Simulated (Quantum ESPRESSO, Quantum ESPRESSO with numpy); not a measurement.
# AlAs under uniaxial strain along [100], part 2 of 2

How do the gap, the valleys and the masses of AlAs change under stress along [100]? The cell was relaxed beforehand at this level; its volume lies 3.6 % over that of the starting entry.

Quantum ESPRESSO 7.5; DFT PBE, spin-orbit coupling, plane waves, PseudoDojo fully relativistic norm-conserving pseudopotentials, table fr-pbe-0.4-standard.

So far, gap (eV): step 4 (band edges, strain +0 %) 1.40; step 6 (strain -0.005) 1.36; step 8 (strain 0.005) 1.38; step 10 (strain -0.01) 1.33; step 12 (strain 0.01) 1.36.

## (14) Band edges, strain -2 %

Contents of bands.in:

```
&CONTROL
  verbosity = 'high'
  calculation = 'bands'
  prefix      = 'x'
  outdir      = './tmp'
  pseudo_dir  = './pseudo'
/
&SYSTEM
  nbnd = 34
  ibrav       = 0
  nat         = 2
  ntyp        = 2
  ecutwfc     = 84.0
  occupations = 'smearing'
  smearing    = 'gaussian'
  degauss     = 0.001
  noncolin    = .true.
  lspinorb    = .true.
/
&ELECTRONS
  diago_full_acc = .true.
  diago_thr_init = 1.0d-9
  conv_thr         = 1.0d-10
  mixing_beta      = 0.7
  electron_maxstep = 100
/
ATOMIC_SPECIES
 Al     26.9815  Al.upf
 As     74.9216  As.upf
CELL_PARAMETERS angstrom
     0.000000000    2.883790603    2.883113765
     2.806892176    0.000000000    2.883113765
     2.806892176    2.883790603    0.000000000
ATOMIC_POSITIONS crystal
 Al     0.000000000   0.000000000   0.000000000
 As     0.750000000   0.750000000   0.750000000
K_POINTS crystal
 212
   0.000000000  0.500000000  0.500000000 1
   0.000000000  0.517869231  0.517869231 1
   0.018358781  0.500000000  0.518358781 1
   0.018354472  0.518354472  0.500000000 1
   0.012981619  0.512635454  0.525617073 1
  -0.012981619  0.512635454  0.499653835 1
   0.012978572  0.525614026  0.512635454 1
  -0.012978572  0.499656882  0.512635454 1
      [... 204 more points cut here ...]
```

Command:

```bash
$ OMP_NUM_THREADS=1 mpirun -n 4 pw.x -nk 4 -in bands.in > bands.out
```

Run time: 3.1 min. Hardware: 4 MPI ranks of Arm Neoverse V2, shared host; peak memory 0.11 GiB; 13 min of CPU time.

Principal masses from central differences at 0.008 and 0.03 1/Å; none where several bands meet, where no mass tensor could be fitted or where the gap at the point is too small for a parabola; 0.04 and 0.08 1/Å away from Γ, extrapolated to zero step, since the plane-wave count jumps with k; further search points (duplicates, points on the flank of a listed extremum, points without a mass tensor) are left out. Band extrema:

```csv
band,point,k1,k2,k3,valleys in the zone,degeneracy,E - E_VBM (eV),direct gap there (eV),m1 (m_e),m2 (m_e),m3 (m_e),DOS mass of one valley (m_e),conductivity mass (m_e),non-parabolicity (1/eV)
conduction,"(0,0.5,0.5)",0,0.5,0.5,1,2,1.252,3.566,0.252,0.252,0.932,0.39,0.333,-
conduction,"(0.5,0,0.5)",0.5,0,0.5,2,2,1.379,3.514,0.235,0.24,0.873,0.366,0.313,-
valence,Γ,0,0,0,1,2,0,1.667,0.121,0.342,0.344,0.242,0.213,-
```

The gap is 1.252 eV, -145 meV against the first member of the series.

## (15) Cell, strain +2 %

The cell differs from the one that the last finished run ended in (a 4.078 → 4.026 Å, b 4.024 → 4.079 Å, c 4.024 → 4.079 Å, α 60.9 → 59.1°, β 59.6 → 60.4°, γ 59.6 → 60.4°).

Contents of scf.in:

```
&CONTROL
  calculation = 'scf'
  prefix      = 'x'
  outdir      = './tmp'
  pseudo_dir  = './pseudo'
  tprnfor     = .true.
  tstress     = .true.
/
&SYSTEM
  ibrav       = 0
  nat         = 2
  ntyp        = 2
  ecutwfc     = 84.0
  occupations = 'smearing'
  smearing    = 'gaussian'
  degauss     = 0.001
  noncolin    = .true.
  lspinorb    = .true.
/
&ELECTRONS
  conv_thr         = 1.0d-10
  mixing_beta      = 0.7
  electron_maxstep = 100
/
ATOMIC_SPECIES
 Al     26.9815  Al.upf
 As     74.9216  As.upf
CELL_PARAMETERS angstrom
     0.000000000    2.847157406    2.846589713
     2.921459204    0.000000000    2.846589713
     2.921459204    2.847157406    0.000000000
ATOMIC_POSITIONS crystal
 Al     0.000000000   0.000000000   0.000000000
 As     0.750000000   0.750000000   0.750000000
K_POINTS automatic
 6 6 6 0 0 0
```

Command:

```bash
$ OMP_NUM_THREADS=1 mpirun -n 4 pw.x -nk 4 -in scf.in > scf.out
```

The job ended after 45 s (4 MPI ranks; peak memory 0.18 GiB).

With a free strain of -0.59 % and -0.61 %, built into this cell, the stress on the free axes is gone.

## (16) Band edges, strain +2 %

Contents of bands.in:

```
&CONTROL
  verbosity = 'high'
  calculation = 'bands'
  prefix      = 'x'
  outdir      = './tmp'
  pseudo_dir  = './pseudo'
/
&SYSTEM
  nbnd = 34
  ibrav       = 0
  nat         = 2
  ntyp        = 2
  ecutwfc     = 84.0
  occupations = 'smearing'
  smearing    = 'gaussian'
  degauss     = 0.001
  noncolin    = .true.
  lspinorb    = .true.
/
&ELECTRONS
  diago_full_acc = .true.
  diago_thr_init = 1.0d-9
  conv_thr         = 1.0d-10
  mixing_beta      = 0.7
  electron_maxstep = 100
/
ATOMIC_SPECIES
 Al     26.9815  Al.upf
 As     74.9216  As.upf
CELL_PARAMETERS angstrom
     0.000000000    2.847157406    2.846589713
     2.921459204    0.000000000    2.846589713
     2.921459204    2.847157406    0.000000000
ATOMIC_POSITIONS crystal
 Al     0.000000000   0.000000000   0.000000000
 As     0.750000000   0.750000000   0.750000000
K_POINTS crystal
 212
   0.000000000  0.500000000  0.500000000 1
   0.000000000  0.518598587  0.518598587 1
   0.018125567  0.500000000  0.518125567 1
   0.018121953  0.518121953  0.500000000 1
   0.012816711  0.513151187  0.525967898 1
  -0.012816711  0.513151187  0.500334476 1
   0.012814156  0.525965343  0.513151187 1
  -0.012814156  0.500337031  0.513151187 1
      [... 204 more points cut here ...]
```

Command:

```bash
$ OMP_NUM_THREADS=1 mpirun -n 4 pw.x -nk 4 -in bands.in > bands.out
```

It took 3.2 min on 4 MPI ranks; peak memory 0.11 GiB.

Principal masses from central differences at 0.008 and 0.03 1/Å; none where several bands meet, where no mass tensor could be fitted or where the gap at the point is too small for a parabola; 0.04 and 0.08 1/Å away from Γ, extrapolated to zero step, since the plane-wave count jumps with k; none for the valence maximum, since another band lies close below it and the curvature changes within a few kT or between the two step lengths. Band extrema:

```csv
band,point,k1,k2,k3,valleys in the zone,degeneracy,E - E_VBM (eV),direct gap there (eV),m1 (m_e),m2 (m_e),m3 (m_e),DOS mass of one valley (m_e),conductivity mass (m_e),non-parabolicity (1/eV)
conduction,"(0,0.5,0.5)",0,0.5,0.5,1,2,1.45,3.493,0.235,0.235,0.881,0.365,0.311,-
conduction,"(0.5,0,0.5)",0.5,0,0.5,1,2,1.328,3.539,0.246,0.251,0.926,0.385,0.329,-
conduction,"(0.5,0.5,0)",0.5,0.5,0,1,2,1.327,3.539,0.246,0.251,0.927,0.386,0.329,-
valence,Γ,0,0,0,1,2,0,1.564,-,-,-,-,-,-
```

The gap is 1.327 eV, -71 meV against the first member of the series.

## (17) Cell, strain -3 %

The cell differs from the one that the last finished run ended in (a 4.026 → 4.092 Å, b 4.079 → 4.011 Å, c 4.079 → 4.012 Å, α 59.1 → 61.3°, β 60.4 → 59.3°, γ 60.4 → 59.3°).

scf.in, as its differences from that of step 15:

```diff
@@ -28,5 +28,5 @@
 CELL_PARAMETERS angstrom
-     0.000000000    2.847157406    2.846589713
-     2.921459204    0.000000000    2.846589713
-     2.921459204    2.847157406    0.000000000
+     0.000000000    2.893851618    2.892719685
+     2.778250419    0.000000000    2.892719685
+     2.778250419    2.893851618    0.000000000
 ATOMIC_POSITIONS crystal
```

Command:

```bash
$ OMP_NUM_THREADS=1 mpirun -n 4 pw.x -nk 4 -in scf.in > scf.out
```

Run time: 46 s. Hardware: 4 MPI ranks; peak memory 0.18 GiB.

With a free strain of +1.04 % and +1.00 %, built into this cell, the stress on the free axes is gone.

## (18) Band edges, strain -3 %

Contents of bands.in:

```
&CONTROL
  verbosity = 'high'
  calculation = 'bands'
  prefix      = 'x'
  outdir      = './tmp'
  pseudo_dir  = './pseudo'
/
&SYSTEM
  nbnd = 34
  ibrav       = 0
  nat         = 2
  ntyp        = 2
  ecutwfc     = 84.0
  occupations = 'smearing'
  smearing    = 'gaussian'
  degauss     = 0.001
  noncolin    = .true.
  lspinorb    = .true.
/
&ELECTRONS
  diago_full_acc = .true.
  diago_thr_init = 1.0d-9
  conv_thr         = 1.0d-10
  mixing_beta      = 0.7
  electron_maxstep = 100
/
ATOMIC_SPECIES
 Al     26.9815  Al.upf
 As     74.9216  As.upf
CELL_PARAMETERS angstrom
     0.000000000    2.893851618    2.892719685
     2.778250419    0.000000000    2.892719685
     2.778250419    2.893851618    0.000000000
ATOMIC_POSITIONS crystal
 Al     0.000000000   0.000000000   0.000000000
 As     0.750000000   0.750000000   0.750000000
K_POINTS crystal
 212
   0.000000000  0.500000000  0.500000000 1
   0.000000000  0.517686891  0.517686891 1
   0.018422832  0.500000000  0.518422832 1
   0.018415625  0.518415625  0.500000000 1
   0.013026909  0.512506521  0.525533430 1
  -0.013026909  0.512506521  0.499479612 1
   0.013021814  0.525528335  0.512506521 1
  -0.013021814  0.499484707  0.512506521 1
      [... 204 more points cut here ...]
```

Command:

```bash
$ OMP_NUM_THREADS=1 mpirun -n 4 pw.x -nk 4 -in bands.in > bands.out
```

The job ended after 3.1 min (4 MPI ranks; peak memory 0.11 GiB; 13 min of CPU time).

Principal masses from central differences at 0.008 and 0.03 1/Å; none where several bands meet, where no mass tensor could be fitted or where the gap at the point is too small for a parabola; 0.04 and 0.08 1/Å away from Γ, extrapolated to zero step, since the plane-wave count jumps with k. Band extrema:

```csv
band,point,k1,k2,k3,valleys in the zone,degeneracy,E - E_VBM (eV),direct gap there (eV),m1 (m_e),m2 (m_e),m3 (m_e),DOS mass of one valley (m_e),conductivity mass (m_e),non-parabolicity (1/eV)
conduction,"(0,0.5,0.5)",0,0.5,0.5,1,2,1.177,3.587,0.257,0.257,0.965,0.399,0.34,-
conduction,"(0.5,0,0.5)",0.5,0,0.5,1,2,1.366,3.506,0.23,0.238,0.865,0.362,0.309,-
conduction,"(0.5,0.5,0)",0.5,0.5,0,1,2,1.364,3.506,0.23,0.238,0.865,0.362,0.309,-
valence,Γ,0,0,0,1,2,0,1.656,0.117,0.357,0.359,0.247,0.212,5.5
```

The gap is 1.177 eV, -221 meV against the first member of the series.

## (19) Cell, strain +3 %

The cell differs from the one that the last finished run ended in (a 4.092 → 4.014 Å, b 4.011 → 4.094 Å, c 4.012 → 4.094 Å, α 61.3 → 58.7°, β 59.3 → 60.6°, γ 59.3 → 60.6°).

scf.in, as its differences from that of step 17:

```diff
@@ -28,5 +28,5 @@
 CELL_PARAMETERS angstrom
-     0.000000000    2.893851618    2.892719685
-     2.778250419    0.000000000    2.892719685
-     2.778250419    2.893851618    0.000000000
+     0.000000000    2.838827185    2.838353302
+     2.950100961    0.000000000    2.838353302
+     2.950100961    2.838827185    0.000000000
 ATOMIC_POSITIONS crystal
```

Command:

```bash
$ OMP_NUM_THREADS=1 mpirun -n 4 pw.x -nk 4 -in scf.in > scf.out
```

The job ended after 46 s (4 MPI ranks; peak memory 0.18 GiB; 3 min of CPU time).

With a free strain of -0.89 % and -0.90 %, built into this cell, the stress on the free axes is gone.

## (20) Band edges, strain +3 %

Contents of bands.in:

```
&CONTROL
  verbosity = 'high'
  calculation = 'bands'
  prefix      = 'x'
  outdir      = './tmp'
  pseudo_dir  = './pseudo'
/
&SYSTEM
  nbnd = 34
  ibrav       = 0
  nat         = 2
  ntyp        = 2
  ecutwfc     = 84.0
  occupations = 'smearing'
  smearing    = 'gaussian'
  degauss     = 0.001
  noncolin    = .true.
  lspinorb    = .true.
/
&ELECTRONS
  diago_full_acc = .true.
  diago_thr_init = 1.0d-9
  conv_thr         = 1.0d-10
  mixing_beta      = 0.7
  electron_maxstep = 100
/
ATOMIC_SPECIES
 Al     26.9815  Al.upf
 As     74.9216  As.upf
CELL_PARAMETERS angstrom
     0.000000000    2.838827185    2.838353302
     2.950100961    0.000000000    2.838353302
     2.950100961    2.838827185    0.000000000
ATOMIC_POSITIONS crystal
 Al     0.000000000   0.000000000   0.000000000
 As     0.750000000   0.750000000   0.750000000
K_POINTS crystal
 212
   0.000000000  0.500000000  0.500000000 1
   0.000000000  0.518780926  0.518780926 1
   0.018072535  0.500000000  0.518072535 1
   0.018069518  0.518069518  0.500000000 1
   0.012779212  0.513280120  0.526059332 1
  -0.012779212  0.513280120  0.500500908 1
   0.012777079  0.526057199  0.513280120 1
  -0.012777079  0.500503041  0.513280120 1
      [... 204 more points cut here ...]
```

Command:

```bash
$ OMP_NUM_THREADS=1 mpirun -n 4 pw.x -nk 4 -in bands.in > bands.out
```

It took 3.1 min on 4 MPI ranks; peak memory 0.11 GiB; 12 min of CPU time.

Principal masses from central differences at 0.008 and 0.03 1/Å; none where several bands meet, where no mass tensor could be fitted or where the gap at the point is too small for a parabola; 0.04 and 0.08 1/Å away from Γ, extrapolated to zero step, since the plane-wave count jumps with k. Band extrema:

```csv
band,point,k1,k2,k3,valleys in the zone,degeneracy,E - E_VBM (eV),direct gap there (eV),m1 (m_e),m2 (m_e),m3 (m_e),DOS mass of one valley (m_e),conductivity mass (m_e),non-parabolicity (1/eV)
conduction,"(0,0.5,0.5)",0,0.5,0.5,1,2,1.475,3.477,0.231,0.231,0.879,0.361,0.307,-
conduction,"(0.5,0,0.5)",0.5,0,0.5,1,2,1.292,3.543,0.248,0.255,0.945,0.391,0.333,-
conduction,"(0.5,0.5,0)",0.5,0.5,0,1,2,1.292,3.543,0.248,0.255,0.946,0.391,0.333,-
valence,Γ,0,0,0,1,2,0,1.504,0.156,0.157,0.479,0.227,0.202,-
```

The gap is 1.292 eV, -106 meV against the first member of the series.

## (21) The series

This step: DFT PBE, spin-orbit coupling, plane waves, PseudoDojo fully relativistic norm-conserving pseudopotentials, table fr-pbe-0.4-standard (Quantum ESPRESSO with numpy post-processing).

Strain along 100 imposed, the two axes across it free; first free axis 010, second 001. Series, by row:

```csv
imposed strain,strain of the first free axis,strain of the second free axis,pressure (GPa),volume (Å³/atom),gap (eV),VBM,CBM,electron conductivity mass (m_e),hole conductivity mass (m_e),next valence level below the top (eV),next conduction valley above the bottom (eV)
-0.03,0.01036,0.00997,0.69,23.26,1.177,Γ,"(0,0.5,0.5)",0.34,0.212,0.144,0.1874
-0.02,0.00685,0.00661,0.47,23.34,1.252,Γ,"(0,0.5,0.5)",0.333,0.213,0.094,0.1261
-0.01,0.00346,0.00336,0.24,23.42,1.327,Γ,"(0,0.5,0.5)",0.327,-,0.0457,0.0633
-0.005,0.00174,0.00186,0.12,23.46,1.363,Γ,"(0,0.5,0.5)",0.324,-,0.0227,0.0317
0,1.00e-4,1.30e-4,0.01,23.5,1.398,Γ,"(0,-0.5,-0.5)",0.321,0.684,-,-
0.005,-0.00134,-0.00154,-0.12,23.55,1.381,Γ,"(0.5,0.5,0)",0.323,-,0.0204,0.0307
0.01,-0.00292,-0.00306,-0.24,23.59,1.363,Γ,"(0.5,0.5,0)",0.325,-,0.0397,0.0614
0.02,-0.00594,-0.00614,-0.5,23.68,1.327,Γ,"(0.5,0.5,0)",0.329,-,0.0735,0.123
0.03,-0.00885,-0.00902,-0.77,23.77,1.292,Γ,"(0.5,0.5,0)",0.333,0.202,0.0999,0.1835
```

## (22) What came out

```
strain -3 %   : gap 1.177 eV, electron conductivity mass 0.34 mₑ
strain -2 %   : gap 1.252 eV, electron conductivity mass 0.333 mₑ
strain -1 %   : gap 1.327 eV, electron conductivity mass 0.327 mₑ
strain -0.5 % : gap 1.363 eV, electron conductivity mass 0.324 mₑ
strain +0 %   : gap 1.398 eV, electron conductivity mass 0.321 mₑ
strain +0.5 % : gap 1.381 eV, electron conductivity mass 0.323 mₑ
strain +1 %   : gap 1.363 eV, electron conductivity mass 0.325 mₑ
strain +2 %   : gap 1.327 eV, electron conductivity mass 0.329 mₑ
strain +3 %   : gap 1.292 eV, electron conductivity mass 0.333 mₑ
```

Under compression the gap changes by -74 meV for each per cent of compression (line through 5 points, worst residual 1 meV). Under tension the gap changes by -35 meV for each per cent of tension (line through 5 points, worst residual 0 meV). At small strain [010] responds with -0.31 times the imposed strain, and [001] with -0.33 times. The strain splits the valence top: the next level lies 46 meV below it at -1 % and 40 meV below it at +1 %. The structure type is kept, and no dislocations or phase changes relieve the strain. The electron mass in the table averages three directions; which valleys are lowest decides the masses in and across the plane. Masses in the series are curvatures where the edge is a single band and thermal averages where it is degenerate or crowded, so they are not all alike in kind. Semilocal functionals usually give gaps that are too small, and light masses that are too light along with them.

[Launcher and loader lines and one remark on files are left out of these logs.]

[Logs are printed without paths, hosts, clocks, repeated set-up lines and the standing remarks that a program may print on its own settings, such as how far it seeks lower states.]

[Hosts, paths, dates, database ids (printed as entryN), source tags and the programs' standing remarks are cut or masked in the printed files.]
